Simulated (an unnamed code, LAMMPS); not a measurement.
## Molecular dynamics of glassy 80GeO2-20CaO (mol %) (98 atoms)

Aim: follow glassy 80GeO2-20CaO (mol %) (98 atoms) for a short time with forces from DFT, then look at structure and electrons in the last frame.

Calculated with the unnamed code; Kohn-Sham DFT, PBE, PAW (set soft_2), plane waves.

## (1) The starting structure

The cell holds 98 atoms: 28 Ge, 7 Ca and 63 O. Cell: a = 11.372 Å, b = 11.372 Å, c = 11.372 Å, α = 90.0°, β = 90.0°, γ = 90.0°. 98 atoms (28 Ge, 7 Ca, 63 O) placed at random at 3.67 g/cm³, melted at 4000 K for 10 ps at fixed volume with the Morse and Coulomb pair potential with partial charges (Pedone, Malavasi, Menziani, Cormack and Segre, J. Phys. Chem. B 110, 11780 (2006)). Quenched from 3000 K to 300 K at 50 K/ps and fixed volume, held 10 ps at zero pressure.

Before any run, some limits are plain. The quench rate of 50 K/ps is orders of magnitude faster than experiment, which tends to freeze in extra defects. The network of bonds at the start is that of the classical potential that made the cell. Only the Γ point is sampled, in a cell whose shortest periodic width is 11 Å.

## (2) The classical run that made the cell

A classical potential makes the cell.

This step: classical MD, Morse and Coulomb pair potential with partial charges (Pedone, Malavasi, Menziani, Cormack and Segre, J. Phys. Chem. B 110, 11780 (2006)) (LAMMPS 22 Jul 2025 - Update 4).

in.lmp reads:

```
# melt-quench of Ge28Ca7O63
units metal
atom_style charge
boundary p p p
region box block 0 11.4603 0 11.4603 0 11.4603
create_box 3 box
mass 1 72.6300   # Ge
mass 2 40.0780   # Ca
mass 3 15.9990   # O
create_atoms 1 random 28 432432 NULL overlap 1.5 maxtry 2000
create_atoms 2 random 7 432439 NULL overlap 1.5 maxtry 2000
create_atoms 3 random 63 432446 NULL overlap 1.5 maxtry 2000
pair_style hybrid/overlay pedone 5.5 coul/long 8.0
pair_coeff * * coul/long
pair_coeff 1 3 pedone 0.158118 2.294230 2.261313 5   # Ge-O
pair_coeff 2 3 pedone 0.030211 2.241334 2.923245 5   # Ca-O
pair_coeff 3 3 pedone 0.042395 1.379316 3.618701 22   # O-O
set type 1 charge 2.4
set type 2 charge 1.2
set type 3 charge -1.2
kspace_style pppm 1.0e-4
neigh_modify delay 0 every 1 check yes
thermo_style custom step time temp pe press density
thermo_modify norm yes
timestep 0.002
thermo 100
min_style cg
minimize 1e-4 1e-4 200 2000
reset_timestep 0
velocity all create 4000 432433 mom yes dist gaussian
fix lim all nve/limit 0.05
fix lan all langevin 4000 4000 0.2 432434 zero yes
thermo 500
run 1000 post no
# [... 19 lines left out ...]
fix md all nvt temp 3000 300 0.2
run 27000 post no
unfix md
thermo 1666
fix md all npt temp 300 300 0.2 iso 0 0 2
run 5000 post no
unfix md
write_dump all custom glass.dump id type xs ys zs modify sort id
```

Started as:

```bash
> lmp -in in.lmp -log none -nocite
```

Numbers of over 12 decimals in the logs are rounded to 6 here.

The program printed:

```text
LAMMPS (22 Jul 2025 - Update 4)
Created orthogonal box = (0 0 0) to (11.4603 11.4603 11.4603)
Created 28 atoms
Created 7 atoms
Created 63 atoms
PPPM initialization ...
  G vector (1/distance) = 0.37769333
  grid = 12 12 12
  estimated relative force accuracy = 7.3689677e-05
   Step          Time           Temp          PotEng         Press         Density
         0   0              0             -3.0583524      550968.63      3.6650239
        98   0.196          0             -15.042291      6522.818       3.6650239
Loop for 98 steps with 98 atoms
Minimization stats:
  Stopping criterion = energy tolerance
[... 33 lines left out ...]
Loop for 5000 steps with 98 atoms
== T3000: mean square displacement over the hold 16.89 A^2
   Step          Time           Temp          PotEng         Press         Density
[... 12 lines left out ...]
Loop for 27000 steps with 98 atoms
   Step          Time           Temp          PotEng         Press         Density
[... 1 line left out ...]
     43316   86.632         278.09647     -15.160878     -6771.7926      3.8072929
     44982   89.964         290.82067     -15.161962      1259.4499      3.7909721
     46648   93.296         299.22943     -15.164945      5549.5624      3.7613957
     48000   96             306.75695     -15.1665        10809.882      3.7513966
Loop for 5000 steps with 98 atoms
```

## (3) Single point at the start

A single point comes first, to see the forces before anything moves.

input.yaml reads:

```yaml
crystal:
  lattice:
    - [11.37166, 0.0, 0.0]
    - [0.0, 11.37166, 0.0]
    - [0.0, 0.0, 11.37166]
  atoms:
    - { symbol: Ge, position: [0.6315, 0.5028, 0.10094] }
    - { symbol: Ge, position: [0.35326, 0.94463, 0.58159] }
    - { symbol: Ge, position: [0.91063, 0.72426, 0.49835] }
    - { symbol: Ge, position: [0.31501, 0.40367, 0.79171] }
    - { symbol: Ge, position: [0.57662, 0.38782, 0.62906] }
    - { symbol: Ge, position: [0.51353, 0.99644, 0.08532] }
    - { symbol: Ge, position: [0.14033, 0.84258, 0.87153] }
    - { symbol: Ge, position: [0.95442, 0.74055, 0.06329] }
    - { symbol: Ge, position: [0.52589, 0.75609, 0.23288] }
    - { symbol: Ge, position: [0.2534, 0.65102, 0.68663] }
    - { symbol: Ge, position: [0.56192, 0.13749, 0.47989] }
    - { symbol: Ge, position: [0.28877, 0.59386, 0.25834] }
    - { symbol: Ge, position: [0.07336, 0.03704, 0.6678] }
    - { symbol: Ge, position: [0.79471, 0.02202, 0.59781] }
    - { symbol: Ge, position: [0.59298, 0.81704, 0.67582] }
    - { symbol: Ge, position: [0.1413, 0.29764, 0.57496] }
    - { symbol: Ge, position: [0.31319, 0.20021, 0.01706] }
    - { symbol: Ge, position: [0.63305, 0.23696, 0.22182] }
    - { symbol: Ge, position: [0.48009, 0.61724, 0.48503] }
    - { symbol: Ge, position: [0.05088, 0.47509, 0.149] }
    - { symbol: Ge, position: [0.79316, 0.86546, 0.28842] }
    - { symbol: Ge, position: [0.89508, 0.13908, 0.26759] }
    - { symbol: Ge, position: [0.71749, 0.83556, 0.92606] }
    - { symbol: Ge, position: [0.98724, 0.62253, 0.73793] }
    - { symbol: Ge, position: [0.92326, 0.43549, 0.4228] }
    - { symbol: Ge, position: [0.17046, 0.82251, 0.39686] }
    - { symbol: Ge, position: [0.03085, 0.2172, 0.01513] }
    - { symbol: Ge, position: [0.7906, 0.12156, 0.87212] }
    - { symbol: Ca, position: [0.55824, 0.33885, 0.89575] }
    - { symbol: Ca, position: [0.37449, 0.32597, 0.33546] }
    - { symbol: Ca, position: [0.74467, 0.55608, 0.86249] }
    - { symbol: Ca, position: [0.15609, 0.14369, 0.31454] }
    - { symbol: Ca, position: [0.86425, 0.33727, 0.67223] }
    - { symbol: Ca, position: [0.40992, 0.67584, 0.93969] }
    - { symbol: Ca, position: [0.24675, 0.85419, 0.13918] }
    - { symbol: O, position: [0.55727, 0.2395, 0.58543] }
    - { symbol: O, position: [0.35433, 0.62401, 0.57663] }
    - { symbol: O, position: [0.37924, 0.65857, 0.15767] }
    - { symbol: O, position: [0.29235, 0.85025, 0.48616] }
    - { symbol: O, position: [0.21826, 0.01268, 0.62284] }
    - { symbol: O, position: [0.22791, 0.78561, 0.73664] }
    - { symbol: O, position: [0.94132, 0.99111, 0.60188] }
    - { symbol: O, position: [0.59988, 0.89037, 0.00584] }
    - { symbol: O, position: [0.02294, 0.61355, 0.08941] }
    - { symbol: O, position: [0.03287, 0.7154, 0.84445] }
    - { symbol: O, position: [0.30552, 0.21947, 0.16911] }
    - { symbol: O, position: [0.48786, 0.71477, 0.37139] }
    - { symbol: O, position: [0.66709, 0.18122, 0.9289] }
    - { symbol: O, position: [0.64406, 0.7631, 0.8138] }
    - { symbol: O, position: [0.07817, 0.96738, 0.79945] }
    - { symbol: O, position: [0.06116, 0.18752, 0.6468] }
    - { symbol: O, position: [0.44562, 0.03956, 0.50358] }
    - { symbol: O, position: [0.65116, 0.84116, 0.25709] }
    - { symbol: O, position: [0.69894, 0.07138, 0.48914] }
    - { symbol: O, position: [0.05608, 0.37105, 0.04505] }
    - { symbol: O, position: [0.70198, 0.91662, 0.65517] }
    - { symbol: O, position: [0.37422, 0.52224, 0.35297] }
    - { symbol: O, position: [0.78256, 0.9711, 0.89308] }
    - { symbol: O, position: [0.89099, 0.78745, 0.19568] }
    - { symbol: O, position: [0.2064, 0.70926, 0.30813] }
    - { symbol: O, position: [0.8978, 0.70122, 0.646] }
    - { symbol: O, position: [0.54851, 0.47675, 0.51705] }
    - { symbol: O, position: [0.80805, 0.37148, 0.48563] }
    - { symbol: O, position: [0.16077, 0.94427, 0.31164] }
    - { symbol: O, position: [0.8378, 0.00201, 0.26023] }
    - { symbol: O, position: [0.16889, 0.17188, 0.97634] }
    - { symbol: O, position: [0.23181, 0.34732, 0.68418] }
    - { symbol: O, position: [0.55405, 0.22225, 0.35692] }
    - { symbol: O, position: [0.60441, 0.63286, 0.17955] }
    - { symbol: O, position: [0.44146, 0.88155, 0.17353] }
    - { symbol: O, position: [0.27102, 0.82432, 0.94906] }
    - { symbol: O, position: [0.7737, 0.48519, 0.05737] }
    - { symbol: O, position: [0.11762, 0.59399, 0.66687] }
    - { symbol: O, position: [0.2972, 0.55502, 0.80058] }
    - { symbol: O, position: [0.91074, 0.58732, 0.44794] }
    - { symbol: O, position: [0.19552, 0.49983, 0.1954] }
    - { symbol: O, position: [0.82156, 0.74401, 0.98311] }
    - { symbol: O, position: [0.05077, 0.78214, 0.47546] }
    [... 14 atom lines left out ...]
    - { symbol: O, position: [0.91992, 0.17248, 0.92697] }
    - { symbol: O, position: [0.34812, 0.31614, 0.91573] }
    - { symbol: O, position: [0.81887, 0.82091, 0.43063] }
    - { symbol: O, position: [0.46158, 0.88909, 0.67549] }
    - { symbol: O, position: [0.77709, 0.22995, 0.24412] }
    - { symbol: O, position: [0.5858, 0.10418, 0.15959] }
kpoints:
  mp_grid: { grid: [1, 1, 1] }
hamiltonian:
  xc: pbe
scf:
  occupations: { method: gaussian, width: 0.05 }
output:
  forces: true
```

Started as:

```bash
> dft run input.yaml --threads 4 --pin off --max-ram 8192MiB --backend cpu --events-out ev --progress --plain --runs-dir out
```

The program printed:

```text
Engine: dft, aarch64-unknown-linux-gnu
Pseudopotentials: kind: paw
Pseudopotential: Ge, paw, valence charge 14, recommended cutoff 420 eV (normal), Ge.paw
Pseudopotential: Ca, paw, valence charge 10, recommended cutoff 420 eV (normal), Ca.paw
Pseudopotential: O, paw, valence charge 6, recommended cutoff 420 eV (normal), O.paw
[... 5 lines on functional and potentials left out ...]
Crystal: 98 atoms, lattice volume = 1470.522 Å³
Basis set: ecut = 420 eV, 28671 PW (Γ), exchange–correlation on 160×160×160 points (8 copies of the dense FFT grid, shifted against one another)
Bands: 518, of which v1, the nominal top of the filled ones, is band 420 counted from 1 (419 counted from 0)
Symmetry: 1 space group operations
Space group: P1 (ITA 1), of the structure as read, at distance tolerance 1.1e-4 Å
k-points: 1
[... 7 lines on functional and potentials left out ...]
Initial density: superposition of atomic densities (neutral atoms: chi_scale 0, normalization atom), corrected by the library's trained network
Initial wavefunctions: pseudopotential atomic-orbital guess
Functional: x = pbe(κ = 0.804, μ = 0.219515), c = pbe(β = 0.066725)
SCF iter   1: F=—  HF=-168728.848401 eV  |F-HF|=—  |Δ(HF+E_count)|=         —  Δρ=2.90e-3  dr2=1.66e-1  ethr=1.77e-3  ⟨swp⟩=6.0  Hψ=2035  notcnv=0  defer=77
preconditioner: auto → Resta (q_TF=auto, 2.485 Å⁻¹)  ε∞=2.9  [insulator: Δε(μ)=1.705 eV  Ē_g=20.135 eV  σ=0.050 eV  W_gap=1.00  n_scr=388 (ndim 8)  ℏωp=27.8 eV  f_vac=0.220  D(μ)=0.00/eV (n_scr^D=0)  ε∞_Penn≈2.9]
SCF iter   2: F=—  HF=-168728.841446 eV  |F-HF|=—  |Δ(HF+E_count)|=   6.95e-3  Δρ=1.64e-3  dr2=3.26e-2  ethr=1.97e-5  ⟨swp⟩=2.0  Hψ=872  notcnv=0  defer=90
SCF iter   3: F=—  HF=-168728.840848 eV  |F-HF|=—  |Δ(HF+E_count)|=   5.98e-4  Δρ=6.86e-4  dr2=1.02e-2  ethr=3.88e-6  ⟨swp⟩=2.0  Hψ=620  notcnv=0  defer=58
automatic band count: iteration 3 solves 486 bands in place of 518: the levels show a gap, and the empty bands left out lie too high to hold charge; the band table lists the bands solved (type scf.n_extra_bands for more)
SCF iter   4: F=—  HF=-168728.841026 eV  |F-HF|=—  |Δ(HF+E_count)|=   1.78e-4  Δρ=2.42e-4  dr2=9.62e-4  ethr=1.21e-6  ⟨swp⟩=2.0  Hψ=618  notcnv=0  defer=58
SCF iter   5: F=—  HF=-168728.841087 eV  |F-HF|=—  |Δ(HF+E_count)|=   6.08e-5  Δρ=1.43e-4  dr2=2.98e-4  ethr=1.14e-7  ⟨swp⟩=2.0  Hψ=651  notcnv=0  defer=58
SCF iter   6: F=—  HF=-168728.841111 eV  |F-HF|=—  |Δ(HF+E_count)|=   2.46e-5  Δρ=4.64e-5  dr2=3.18e-5  ethr=3.54e-8  ⟨swp⟩=2.0  Hψ=651  notcnv=0  defer=58
SCF iter   7: F=—  HF=-168728.841568 eV  |F-HF|=—  |Δ(HF+E_count)|=   4.56e-4  Δρ=2.37e-5  dr2=7.59e-6  ethr=3.78e-9  ⟨swp⟩=3.0  Hψ=850  notcnv=0  defer=58
SCF iter   8: F=—  HF=-168728.841571 eV  |F-HF|=—  |Δ(HF+E_count)|=   2.95e-6  Δρ=7.62e-6  dr2=8.99e-7  ethr=9.04e-10  ⟨swp⟩=2.0  Hψ=628  notcnv=0  defer=58
SCF iter   9: F=—  HF=-168728.841571 eV  |F-HF|=—  |Δ(HF+E_count)|=   6.83e-7  Δρ=3.40e-6  dr2=1.83e-7  ethr=1.07e-10  ⟨swp⟩=2.0  Hψ=837  notcnv=0  defer=58
SCF iter  10: F=-168728.841571 eV  HF=-168728.841571 eV  |F-HF|=1.63e-8  |Δ(HF+E_count)|=   8.55e-8  Δρ=1.24e-6  dr2=2.36e-8  ethr=1.19e-11  ⟨swp⟩=4.0  Hψ=1470  notcnv=0
SCF 1 converged in 10 iterations: F = -168728.841571 eV  dr2 = 2.36e-8
  greatest PAW one-centre occupation: 0.999 electrons in one spin orbital (limit 2), on the Ge atom at site 6 (counted from 0), in its partial waves of l = 2
SCF converged after 10 iterations
Free energy (F): -168728.841571 eV
Harris-Foulkes:  -168728.841571 eV  (|F-HF|=1.63e-8)
Internal energy: -168728.841571 eV  (E = F + TS)
E sigma→0 (E₀):  -168728.841571 eV
Fermi energy:    5.498778 eV
--- Per-component energies (eV) ---
  E_band       = -7935.294411
  E_kinetic    = 16186.990400
  E_local      = -119737.515946  (includes V_loc(G=0)·N_el)
  E_nonlocal   = 15435.889119
  E_hartree    = 50447.283183
  E_xc         = -7691.018277
  E_vxc        = -8902.609863  (∫ρ·V_xc dr)
  E_paw        = -72750.846839  (= ΣΔE_a)
  E_vpaw       = -11812.780259  (= ΣTr[D̂ρ^β])
  E_aug_tail   = 0.167874  (compensation charges beyond the density's cutoff)
  E_ewald      = -50619.791088
  E_smearing   = -0.000000  (= −TS)
  E_closure    = 0.000000  (closes the sum)
  Σ components = -168728.841571   (vs F -168728.841571, Δ=0.00e0)
--- Forces (eV/Å), atoms counted from 1 ---
  atom   1  Ge     1.12053703     2.37486657    -0.21470017
  atom   2  Ge    -0.87319454     0.63819745     0.78545553
  atom   3  Ge     1.69970475     0.11324226    -0.28160162
  atom   4  Ge     0.01789966     0.19204136    -0.71038785
  atom   5  Ge    -2.34002303    -1.51309650    -0.39831113
  atom   6  Ge     0.74297289    -1.17449770    -0.09205717
  atom   7  Ge    -1.30885096    -2.31431870    -0.88950191
  atom   8  Ge    -0.73826803     2.42835816     0.33726092
  atom   9  Ge    -0.17420013    -1.49050879    -1.38848492
  atom  10  Ge     0.06980381    -0.46676734    -1.64976936
  atom  11  Ge     0.31373706    -2.31664710     1.21347603
  atom  12  Ge     0.52359558     1.15274030     0.22328735
  atom  13  Ge     0.84100291    -0.57428282    -0.58325179
  atom  14  Ge    -1.02873034     1.19735400     1.83350634
[...]
atom  97  O      0.51940501     1.52091665    -0.26326842
  atom  98  O      0.44520603     0.01169858     0.43152425
  max |Σ_I F_I| component: 9.01e-6 eV/Å
```

It took 19 s on 4 threads of Arm Neoverse V2, shared host; peak memory 2.2 GiB; 73 s of CPU time.

Reading the cycles: dr2 is the Hartree energy of the density residual (eV), the measure of convergence; HF is the Harris–Foulkes estimate of the energy, which meets the free energy F at convergence.

Read from the output:

```
free energy            : -168728.8416 eV
free energy per atom   : -1721.7229 eV/atom
SCF cycles             : 10
r.m.s. force component : 1.241 eV/Å
longest force          : 4.893 eV/Å
Fermi energy           : 5.499 eV
```

The r.m.s. force component of 1.2 eV/Å sets the starting point.

Neighbours are counted within 2.08 Å (O-Ge), 3.08 Å (O-Ca).

Length of the force by element and coordination:

```
element  coordination  atoms  mean length of the force (eV/Å)  spread  least   most
     Ca           all      7                            0.785   0.129  0.654   1.06
     Ca             4      2                            0.674  0.0201  0.654  0.694
     Ca             5      1                            0.750       0  0.750  0.750
     Ca             6      4                            0.849   0.135  0.694   1.06
     Ge           all     28                             2.16   0.784  0.736   4.03
     Ge             4     27                             2.13   0.788  0.736   4.03
     Ge             5      1                             2.80       0   2.80   2.80
      O           all     63                             2.00   0.877  0.489   4.89
      O             2     41                             1.93   0.829  0.489   3.88
      O             3     20                             2.13   0.909  0.993   4.89
      O             4      2                             2.24    1.24   1.00   3.49
```

(Continued in part 2 of 3.)

[Logs are printed without paths, hosts, clocks, repeated set-up lines and the standing remarks that a program may print on its own settings, such as how far it seeks lower states.]

[Hosts, paths, dates, database ids (printed as entryN), source tags and the programs' standing remarks are cut or masked in the printed files.]
